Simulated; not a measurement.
## C6BrNF4 (C2/c) (96 atoms) under strain

Aim: relax C6BrNF4 (C2/c) (96 atoms), then change its volume and shape to read moduli from the stress.

Method: Kohn-Sham DFT, PBE, PAW (set soft_2), plane waves.

**1. Starting point**

The cell holds 96 atoms: 48 C, 8 Br, 8 N and 32 F. Its edges and angles: a = 13.707 Å, b = 5.597 Å, c = 18.138 Å, α = 90.0°, β = 103.3°, γ = 90.0°. It derives from C6BrNF4 (C2/c), repeated 1×1×1. C6BrNF4, space group C2/c, structure from the Crystallography Open Database, 1 x 1 x 1 conventional cells; every coordinate displaced by a Gaussian of 0.02 Å.

**2. Single point at the start**

A single point comes first, to see the forces before anything moves.

Contents of input.yaml:

```yaml
crystal:
  lattice:
    - [13.707, 0.0, 0.0]
    - [0.0, 5.597, 0.0]
    - [-4.15847, 0.0, 17.65486]
  atoms:
    - { symbol: C, position: [0.0984, 0.91266, 0.10057] }
    - { symbol: C, position: [0.89861, 0.90891, 0.40326] }
    - { symbol: C, position: [0.59654, 0.40986, 0.0966] }
    - { symbol: C, position: [0.40026, 0.40987, 0.40248] }
    - { symbol: C, position: [0.89837, 0.08494, 0.90235] }
    - { symbol: C, position: [0.1006, 0.08013, 0.59879] }
    - { symbol: C, position: [0.40077, 0.5867, 0.90214] }
    - { symbol: C, position: [0.59496, 0.59725, 0.59818] }
    - { symbol: C, position: [0.99833, 0.9372, 0.10817] }
    - { symbol: C, position: [0.99692, 0.93108, 0.38857] }
    - { symbol: C, position: [0.50088, 0.43614, 0.10746] }
    - { symbol: C, position: [0.49834, 0.43312, 0.39075] }
    - { symbol: C, position: [0.99772, 0.07576, 0.89164] }
    - { symbol: C, position: [0.99888, 0.06744, 0.6053] }
    - { symbol: C, position: [0.49741, 0.56718, 0.89186] }
    - { symbol: C, position: [0.50366, 0.57097, 0.61094] }
    - { symbol: C, position: [0.97909, 0.10588, 0.15407] }
    - { symbol: C, position: [0.02448, 0.1127, 0.34426] }
    - { symbol: C, position: [0.47824, 0.61334, 0.15335] }
    - { symbol: C, position: [0.52513, 0.61412, 0.34575] }
    - { symbol: C, position: [0.02374, 0.89029, 0.84603] }
    - { symbol: C, position: [0.97966, 0.89761, 0.65612] }
    - { symbol: C, position: [0.5214, 0.38729, 0.84421] }
    - { symbol: C, position: [0.47848, 0.39027, 0.65542] }
    - { symbol: C, position: [0.04734, 0.27837, 0.18854] }
    - { symbol: C, position: [0.95156, 0.27412, 0.31272] }
    - { symbol: C, position: [0.54738, 0.77468, 0.18869] }
    - { symbol: C, position: [0.45204, 0.77241, 0.3095] }
    - { symbol: C, position: [0.95107, 0.71969, 0.8089] }
    - { symbol: C, position: [0.0495, 0.72383, 0.68916] }
    - { symbol: C, position: [0.45109, 0.2253, 0.81264] }
    - { symbol: C, position: [0.54721, 0.22265, 0.68935] }
    - { symbol: C, position: [0.1441, 0.25133, 0.17652] }
    - { symbol: C, position: [0.85486, 0.25846, 0.3243] }
    - { symbol: C, position: [0.64365, 0.75502, 0.17621] }
    - { symbol: C, position: [0.3555, 0.76226, 0.32163] }
    - { symbol: C, position: [0.85855, 0.74408, 0.82348] }
    - { symbol: C, position: [0.14402, 0.74891, 0.67878] }
    - { symbol: C, position: [0.3552, 0.24938, 0.82195] }
    - { symbol: C, position: [0.64429, 0.24632, 0.67547] }
    - { symbol: C, position: [0.17192, 0.0678, 0.13176] }
    - { symbol: C, position: [0.83332, 0.07888, 0.36661] }
    - { symbol: C, position: [0.66721, 0.57929, 0.13302] }
    - { symbol: C, position: [0.33178, 0.57639, 0.36683] }
    - { symbol: C, position: [0.82999, 0.91909, 0.86808] }
    - { symbol: C, position: [0.16945, 0.92334, 0.63358] }
    - { symbol: C, position: [0.3278, 0.42142, 0.86669] }
    - { symbol: C, position: [0.66979, 0.41694, 0.63047] }
    - { symbol: Br, position: [0.13238, 0.6766, 0.03521] }
    - { symbol: Br, position: [0.86905, 0.67234, 0.46471] }
    - { symbol: Br, position: [0.63229, 0.17208, 0.03566] }
    - { symbol: Br, position: [0.37015, 0.16829, 0.4659] }
    - { symbol: Br, position: [0.8697, 0.32102, 0.96606] }
    - { symbol: Br, position: [0.13329, 0.32671, 0.53401] }
    - { symbol: Br, position: [0.36983, 0.82312, 0.9653] }
    - { symbol: Br, position: [0.63257, 0.82485, 0.53418] }
    - { symbol: "N", position: [0.02428, 0.4951, 0.22452] }
    - { symbol: "N", position: [0.97353, 0.48679, 0.27373] }
    - { symbol: "N", position: [0.52546, 0.9897, 0.22402] }
    - { symbol: "N", position: [0.4772, 0.98529, 0.27503] }
    - { symbol: "N", position: [0.97489, 0.50479, 0.77518] }
    - { symbol: "N", position: [0.02567, 0.51539, 0.72272] }
    - { symbol: "N", position: [0.47596, 0.00795, 0.77533] }
    - { symbol: "N", position: [0.52532, 0.00695, 0.72367] }
    - { symbol: F, position: [0.93008, 0.77782, 0.07495] }
    - { symbol: F, position: [0.06863, 0.77763, 0.42676] }
    - { symbol: F, position: [0.43199, 0.28644, 0.07466] }
    - { symbol: F, position: [0.56981, 0.27631, 0.42539] }
    - { symbol: F, position: [0.07003, 0.21637, 0.92637] }
    - { symbol: F, position: [0.93207, 0.22622, 0.57503] }
    - { symbol: F, position: [0.56923, 0.71657, 0.92477] }
    - { symbol: F, position: [0.43048, 0.71944, 0.57295] }
    - { symbol: F, position: [0.88593, 0.12738, 0.16] }
    - { symbol: F, position: [0.11861, 0.12184, 0.3387] }
    - { symbol: F, position: [0.38173, 0.62999, 0.15855] }
    - { symbol: F, position: [0.61897, 0.62514, 0.3398] }
    - { symbol: F, position: [0.11647, 0.8743, 0.83897] }
    - { symbol: F, position: [0.88378, 0.87511, 0.65865] }
    [... 12 atom lines left out ...]
    - { symbol: F, position: [0.76177, 0.5692, 0.122] }
    - { symbol: F, position: [0.2394, 0.56828, 0.37824] }
    - { symbol: F, position: [0.73561, 0.93583, 0.87577] }
    - { symbol: F, position: [0.26325, 0.93605, 0.62313] }
    - { symbol: F, position: [0.23735, 0.435, 0.87367] }
    - { symbol: F, position: [0.76158, 0.43189, 0.62289] }
kpoints:
  mp_grid: { grid: [1, 3, 1] }
hamiltonian:
  xc: pbe
scf:
  occupations: { method: fermi_dirac, width: 0.025 }
output:
  forces: true
```

Started as:

```console
$ dft run input.yaml --threads 4 --pin off --max-ram 8192MiB --backend cpu --events-out ev --progress --plain --runs-dir out
```

Numbers of over 12 decimals in the logs are rounded to 6 here.

Log:

```text
[...]
Pseudopotentials: kind: paw
Pseudopotential: C, paw, valence charge 4, recommended cutoff 420 eV (normal), C.paw
Pseudopotential: Br, paw, valence charge 7, recommended cutoff 420 eV (normal), Br.paw
Pseudopotential: N, paw, valence charge 5, recommended cutoff 420 eV (normal), N.paw
Pseudopotential: F, paw, valence charge 7, recommended cutoff 420 eV (normal), F.paw
[... 5 lines on functional and potentials left out ...]
Crystal: 96 atoms, lattice volume = 1354.447 Å³
Basis set: ecut = 420 eV, 26507 PW (Γ), exchange–correlation on 192×80×250 points (8 copies of the dense FFT grid, shifted against one another)
Bands: 352, of which v1, the nominal top of the filled ones, is band 256 counted from 1 (255 counted from 0)
Symmetry: 1 space group operations
Space group: P1 (ITA 1), of the structure as read, at distance tolerance 1.1e-4 Å
k-points: 2 of 3 (time reversal used)
[... 9 lines on functional and potentials left out ...]
Initial density: superposition of atomic densities (neutral atoms: chi_scale 0, normalization atom), corrected by the library's trained network
Initial wavefunctions: pseudopotential atomic-orbital guess
[...]
SCF iter   1: F=—  HF=-63200.530683 eV  |F-HF|=—  |Δ(HF+E_count)|=         —  Δρ=4.97e-3  dr2=2.16e-1  ethr=1.77e-3  ⟨swp⟩=6.0  Hψ=3065  notcnv=0  defer=56
preconditioner: auto → Resta (q_TF=auto, 2.320 Å⁻¹)  ε∞=3.3  [insulator: Δε(μ)=1.788 eV  Ē_g=14.178 eV  σ=0.025 eV  W_gap=1.00  n_scr=280 (ndim 8)  ℏωp=21.4 eV  f_vac=0.200  D(μ)=0.00/eV (n_scr^D=0)  ε∞_Penn≈3.3]
SCF iter   2: F=—  HF=-63200.531595 eV  |F-HF|=—  |Δ(HF+E_count)|=   9.13e-4  Δρ=2.31e-3  dr2=3.86e-2  ethr=4.23e-5  ⟨swp⟩=2.0  Hψ=1262  notcnv=0  defer=184
SCF iter   3: F=—  HF=-63200.539834 eV  |F-HF|=—  |Δ(HF+E_count)|=   8.24e-3  Δρ=8.13e-4  dr2=7.27e-3  ethr=7.55e-6  ⟨swp⟩=2.0  Hψ=976  notcnv=0  defer=74
automatic band count: iteration 3 solves 297 bands in place of 352: the levels show a gap, and the empty bands left out lie too high to hold charge; the band table lists the bands solved (type scf.n_extra_bands for more)
SCF iter   4: F=—  HF=-63200.541195 eV  |F-HF|=—  |Δ(HF+E_count)|=   1.36e-3  Δρ=3.03e-4  dr2=1.30e-3  ethr=1.42e-6  ⟨swp⟩=2.0  Hψ=1002  notcnv=0  defer=74
SCF iter   5: F=—  HF=-63200.541338 eV  |F-HF|=—  |Δ(HF+E_count)|=   1.43e-4  Δρ=1.57e-4  dr2=4.01e-4  ethr=2.55e-7  ⟨swp⟩=2.0  Hψ=966  notcnv=0  defer=74
[...]
SCF iter   9: F=—  HF=-63200.540984 eV  |F-HF|=—  |Δ(HF+E_count)|=   1.12e-7  Δρ=5.05e-6  dr2=3.91e-7  ethr=3.50e-10  ⟨swp⟩=2.0  Hψ=968  notcnv=0  defer=74
SCF iter  10: F=-63200.540984 eV  HF=-63200.540984 eV  |F-HF|=7.67e-9  |Δ(HF+E_count)|=   1.59e-8  Δρ=1.71e-6  dr2=5.18e-8  ethr=1.95e-11  ⟨swp⟩=4.0  Hψ=2034  notcnv=0
SCF 1 converged in 10 iterations: F = -63200.540984 eV  dr2 = 5.18e-8
[...]
SCF converged after 10 iterations
Free energy (F): -63200.540984 eV
Harris-Foulkes:  -63200.540984 eV  (|F-HF|=7.67e-9)
Internal energy: -63200.540984 eV  (E = F + TS)
E sigma→0 (E₀):  -63200.540984 eV
Fermi energy:    2.969113 eV
--- Per-component energies (eV) ---
[...]
Σ components = -63200.540984   (vs F -63200.540984, Δ=0.00e0)
--- Forces (eV/Å), atoms counted from 1 ---
  atom   1  C     -0.73820687    -1.57642881    -1.66755876
  atom   2  C      3.03936909     0.42469608    -0.87093908
  atom   3  C      0.71343037     0.70123050     0.35015146
  atom   4  C      1.66652990    -0.12336945    -0.00796728
[...]
atom  96  F      1.40178688     0.12524076    -0.39493120
  max |Σ_I F_I| component: 6.40e-5 eV/Å
```

Run time: 31 s. Hardware: 4 threads of Arm Neoverse V2, shared host; peak memory 3.7 GiB.

In the SCF lines HF is the Harris–Foulkes energy and dr2 the Hartree energy of the density residual, in eV; the loop may stop once dr2 is under the threshold and the program's other checks hold. Hψ counts applications of the Hamiltonian.

The r.m.s. force at the start is 1.1 eV/Å.

**3. Cell and atoms relaxed**

Cell and atoms are freed together, to release stress as well as forces.

Contents of input.yaml:

```yaml
crystal:
  lattice:
    - [13.707, 0.0, 0.0]
    - [0.0, 5.597, 0.0]
    - [-4.15847, 0.0, 17.65486]
  atoms:
    [... the 96 atom lines of step 2 ...]
kpoints:
  mp_grid: { grid: [1, 3, 1] }
hamiltonian:
  xc: pbe
scf:
  occupations: { method: fermi_dirac, width: 0.025 }
output:
  forces: true
relax:
  f_tol: 0.05
  max_steps: 150
  cell: {}
```

Log:

```text
[...]
Crystal: 96 atoms, lattice volume = 1354.447 Å³
Basis set: ecut = 420 eV, 26507 PW (Γ), exchange–correlation on 192×80×250 points (8 copies of the dense FFT grid, shifted against one another)
Bands: 352, of which v1, the nominal top of the filled ones, is band 256 counted from 1 (255 counted from 0)
Symmetry: 1 space group operations
[...]
k-points: 2 of 3 (time reversal used)
[...]
SCF iter   1: F=—  HF=-63200.530682 eV  |F-HF|=—  |Δ(HF+E_count)|=         —  Δρ=4.97e-3  dr2=2.16e-1  ethr=1.77e-3  ⟨swp⟩=6.0  Hψ=3065  notcnv=0  defer=56
[...]
SCF iter  10: F=-63200.540984 eV  HF=-63200.540984 eV  |F-HF|=7.25e-9  |Δ(HF+E_count)|=   1.44e-8  Δρ=1.71e-6  dr2=5.19e-8  ethr=1.95e-11  ⟨swp⟩=4.0  Hψ=2144  notcnv=0
SCF 1 converged in 10 iterations: F = -63200.540984 eV  dr2 = 5.19e-8
[...]
relax step   1: F+E_penalty+E_count = -63200.54098382 eV  Δ(F+E_penalty+E_count) = +0.000e0 eV  max|allowed force component| = 4.338e0 eV/Å  Δτ_max = 0.0000 Å  P = +3.166 GPa  Ω = 1354.447 Å³  (10 SCF iters, dr2 threshold 1.00e-7 eV, accepted)
[... from here on, the SCF cycles and remarks between the steps are left out ...]
relax step   2: F+E_penalty+E_count = -63202.32553385 eV  Δ(F+E_penalty+E_count) = -1.785e0 eV  max|allowed force component| = 2.522e0 eV/Å  Δτ_max = 0.1572 Å  P = +0.020 GPa  Ω = 1517.191 Å³  energy of the carried Pulay correction = -5.025e-1 eV  (9 SCF iters, dr2 threshold 9.60e-6 eV, accepted)
relax step   3: F+E_penalty+E_count = -63202.94646653 eV  Δ(F+E_penalty+E_count) = -6.209e-1 eV  max|allowed force component| = 1.171e0 eV/Å  Δτ_max = 0.0705 Å  P = -0.059 GPa  Ω = 1478.753 Å³  energy of the carried Pulay correction = -3.890e-1 eV  (8 SCF iters, dr2 threshold 9.60e-6 eV, accepted)
relax step   4: F+E_penalty+E_count = -63203.00623808 eV  Δ(F+E_penalty+E_count) = -5.977e-2 eV  max|allowed force component| = 3.014e-1 eV/Å  Δτ_max = 0.1303 Å  P = +0.023 GPa  Ω = 1470.018 Å³  energy of the carried Pulay correction = -3.628e-1 eV  (8 SCF iters, dr2 threshold 9.60e-6 eV, accepted)
relax step   5: F+E_penalty+E_count = -63203.10019280 eV  Δ(F+E_penalty+E_count) = -9.395e-2 eV  max|allowed force component| = 1.089e-1 eV/Å  Δτ_max = 0.0748 Å  P = -0.012 GPa  Ω = 1474.505 Å³  energy of the carried Pulay correction = -3.763e-1 eV  (8 SCF iters, dr2 threshold 5.68e-6 eV, accepted)
relax step   6: F+E_penalty+E_count = -63203.09411635 eV  Δ(F+E_penalty+E_count) = +6.076e-3 eV  max|allowed force component| = 1.022e-1 eV/Å  Δτ_max = 0.0499 Å  P = -0.009 GPa  Ω = 1478.397 Å³  energy of the carried Pulay correction = -3.880e-1 eV  (8 SCF iters, dr2 threshold 7.41e-7 eV, accepted)
relax step   7: F+E_penalty+E_count = -63203.11713469 eV  Δ(F+E_penalty+E_count) = -2.302e-2 eV  max|allowed force component| = 5.723e-2 eV/Å  Δτ_max = 0.0250 Å  P = +0.012 GPa  Ω = 1472.989 Å³  energy of the carried Pulay correction = -3.717e-1 eV  (8 SCF iters, dr2 threshold 6.53e-7 eV, accepted)
relax step   8: F+E_penalty+E_count = -63203.11734329 eV  Δ(F+E_penalty+E_count) = -2.086e-4 eV  max|allowed force component| = 2.113e-2 eV/Å  Δτ_max = 0.0102 Å  P = -0.005 GPa  Ω = 1473.160 Å³  energy of the carried Pulay correction = -3.723e-1 eV  (7 SCF iters, dr2 threshold 2.05e-7 eV, accepted)
relax step   9: F+E_penalty+E_count = -63203.70515573 eV  Δ(F+E_penalty+E_count) = -5.878e-1 eV  max|allowed force component| = 1.825e-2 eV/Å  Δτ_max = 0.0000 Å  P = +0.633 GPa  Ω = 1473.160 Å³  stress off target by 7.22e-1 GPa  SCF on the basis re-selected at this cell (its energy is not comparable with the rows above)  (9 SCF iters)
relax step  10: F+E_penalty+E_count = -63203.65599960 eV  Δ(F+E_penalty+E_count) = +4.916e-2 eV  max|allowed force component| = 5.324e-2 eV/Å  Δτ_max = 0.0722 Å  P = +0.340 GPa  Ω = 1536.566 Å³  energy of the carried Pulay correction = -2.214e-1 eV  (8 SCF iters, dr2 threshold 1.30e-6 eV, accepted)
relax step  11: F+E_penalty+E_count = -63203.50223876 eV  Δ(F+E_penalty+E_count) = +1.538e-1 eV  max|allowed force component| = 4.551e-2 eV/Å  Δτ_max = 0.0561 Å  P = +0.074 GPa  Ω = 1585.173 Å³  energy of the carried Pulay correction = -4.255e-1 eV  (9 SCF iters, dr2 threshold 3.92e-7 eV, accepted)
relax step  12: F+E_penalty+E_count = -63203.47095149 eV  Δ(F+E_penalty+E_count) = +3.129e-2 eV  max|allowed force component| = 3.542e-2 eV/Å  Δτ_max = 0.0330 Å  P = +0.012 GPa  Ω = 1593.305 Å³  energy of the carried Pulay correction = -4.613e-1 eV  (9 SCF iters, dr2 threshold 7.17e-8 eV, accepted)
relax step  13: F+E_penalty+E_count = -63204.00560675 eV  Δ(F+E_penalty+E_count) = -5.347e-1 eV  max|allowed force component| = 3.248e-2 eV/Å  Δτ_max = 0.0000 Å  P = +0.230 GPa  Ω = 1593.305 Å³  stress off target by 2.89e-1 GPa  SCF on the basis re-selected at this cell (its energy is not comparable with the rows above)  (9 SCF iters)
relax step  14: F+E_penalty+E_count = -63203.91326115 eV  Δ(F+E_penalty+E_count) = +9.235e-2 eV  max|allowed force component| = 1.964e-2 eV/Å  Δτ_max = 0.0545 Å  P = +0.129 GPa  Ω = 1637.468 Å³  energy of the carried Pulay correction = -1.380e-1 eV  (10 SCF iters, dr2 threshold 2.08e-7 eV, accepted)
relax step  15: F+E_penalty+E_count = -63203.78242554 eV  Δ(F+E_penalty+E_count) = +1.308e-1 eV  max|allowed force component| = 1.137e-2 eV/Å  Δτ_max = 0.0451 Å  P = +0.044 GPa  Ω = 1675.491 Å³  energy of the carried Pulay correction = -2.823e-1 eV  (10 SCF iters, dr2 threshold 5.97e-8 eV, accepted)
relax step  16: F+E_penalty+E_count = -63203.76279548 eV  Δ(F+E_penalty+E_count) = +1.963e-2 eV  max|allowed force component| = 6.423e-3 eV/Å  Δτ_max = 0.0114 Å  P = -0.001 GPa  Ω = 1680.516 Å³  energy of the carried Pulay correction = -3.025e-1 eV  (9 SCF iters, dr2 threshold 1.07e-8 eV, accepted)
relax step  17: F+E_penalty+E_count = -63204.08144601 eV  Δ(F+E_penalty+E_count) = -3.187e-1 eV  max|allowed force component| = 7.079e-3 eV/Å  Δτ_max = 0.0000 Å  P = +0.061 GPa  Ω = 1680.516 Å³  stress off target by 9.48e-2 GPa  SCF on the basis re-selected at this cell (its energy is not comparable with the rows above)  (9 SCF iters)
relax step  18: F+E_penalty+E_count = -63204.00741925 eV  Δ(F+E_penalty+E_count) = +7.403e-2 eV  max|allowed force component| = 1.675e-2 eV/Å  Δτ_max = 0.0379 Å  P = +0.018 GPa  Ω = 1709.061 Å³  energy of the carried Pulay correction = -8.252e-2 eV  (10 SCF iters, dr2 threshold 2.25e-8 eV, accepted)
relax step  19: F+E_penalty+E_count = -63203.98490744 eV  Δ(F+E_penalty+E_count) = +2.251e-2 eV  max|allowed force component| = 1.408e-2 eV/Å  Δτ_max = 0.0114 Å  P = +0.005 GPa  Ω = 1716.175 Å³  energy of the carried Pulay correction = -1.058e-1 eV  (11 SCF iters, accepted)
relax step  20: F+E_penalty+E_count = -63204.09847075 eV  Δ(F+E_penalty+E_count) = -1.136e-1 eV  max|allowed force component| = 1.483e-2 eV/Å  Δτ_max = 0.0000 Å  P = +0.029 GPa  Ω = 1716.175 Å³  stress off target by 5.57e-2 GPa  SCF on the basis re-selected at this cell (its energy is not comparable with the rows above)  (7 SCF iters)
relax step  21: F+E_penalty+E_count = -63204.06104076 eV  Δ(F+E_penalty+E_count) = +3.743e-2 eV  max|allowed force component| = 9.050e-3 eV/Å  Δτ_max = 0.0199 Å  P = -0.006 GPa  Ω = 1730.095 Å³  energy of the carried Pulay correction = -4.020e-2 eV  (10 SCF iters, dr2 threshold 7.75e-9 eV, accepted)
relax step  22: F+E_penalty+E_count = -63204.10309174 eV  Δ(F+E_penalty+E_count) = -4.205e-2 eV  max|allowed force component| = 9.333e-3 eV/Å  Δτ_max = 0.0000 Å  P = +0.003 GPa  Ω = 1730.095 Å³  stress off target by 3.64e-2 GPa  SCF on the basis re-selected at this cell (its energy is not comparable with the rows above)  (6 SCF iters)
[...]
SCF converged after 6 iterations
Free energy (F): -63204.103092 eV
[...]
Internal energy: -63204.103092 eV  (E = F + TS)
E sigma→0 (E₀):  -63204.103092 eV
Fermi energy:    1.274772 eV
[...]
--- Forces (eV/Å), atoms counted from 1 ---
  atom   1  C     -0.00282706    -0.00070798     0.00188339
  atom   2  C      0.00243178     0.00043303    -0.00238498
  atom   3  C     -0.00157041     0.00171882     0.00039890
  atom   4  C      0.00157713     0.00143000    -0.00013807
  atom   5  C      0.00238822    -0.00091883    -0.00182115
  atom   6  C     -0.00260557    -0.00040068     0.00117020
  atom   7  C      0.00117528    -0.00071137    -0.00076441
  atom   8  C     -0.00121772    -0.00183697     0.00126566
  atom   9  C      0.00427610     0.00142008     0.00471819
  atom  10  C     -0.00280745     0.00119893    -0.00470151
  atom  11  C      0.00344244     0.00630309     0.00193312
  atom  12  C     -0.00358900     0.00582149    -0.00191154
  atom  13  C     -0.00329124    -0.00272486    -0.00271447
  atom  14  C      0.00438895    -0.00328320     0.00356002
[...]
atom  95  F      0.00097839    -0.00016189    -0.00022967
  atom  96  F     -0.00083628    -0.00009742     0.00021669
  max |Σ_I F_I| component: 2.66e-6 eV/Å
--- Stress (GPa, compression-positive) ---
       -0.030497       0.000140       0.018402
        0.000140       0.017795      -0.000056
        0.018401      -0.000056       0.021231
  P = ⅓ Tr σ = 0.0028 GPa (0.028 kbar)
--- Relaxed structure (17 steps of the walk, 17 accepted, 5 SCFs on fresh bases) ---
  F+E_penalty+E_count = -63204.10309174 eV   max|allowed force component| = 9.333e-3 eV/Å   (the final SCF, on the basis selected at the relaxed cell)
  cell:  # Å, volume = 1730.0954 Å³
    - [14.815622, 0.000128061, 0.229189]
    - [5.2291355021102785e-5, 6.080090, -0.000199992]
    - [-4.199607, -0.000669695, 19.141178]
  atoms:
    - { symbol: C, position: [0.096444, 0.900991, 0.102736] }
    - { symbol: C, position: [0.903581, 0.901873, 0.396701] }
    - { symbol: C, position: [0.596451, 0.401815, 0.102760] }
    - { symbol: C, position: [0.403704, 0.401092, 0.396944] }
[...]
- { symbol: F, position: [0.748212, 0.451740, 0.625326] }
```

It took 15 min on 4 threads; peak memory 4.6 GiB.

The relaxation converged after 17 steps, with a largest force component of 0.0093 eV/Å.

(Continued in part 2 of 2.)

[Logs are printed without paths, hosts, clocks, repeated set-up lines and the standing remarks that a program may print on its own settings, such as how far it seeks lower states.]

[Hosts, paths, dates, database ids (printed as entryN), source tags and the programs' standing remarks are cut or masked in the printed files.]
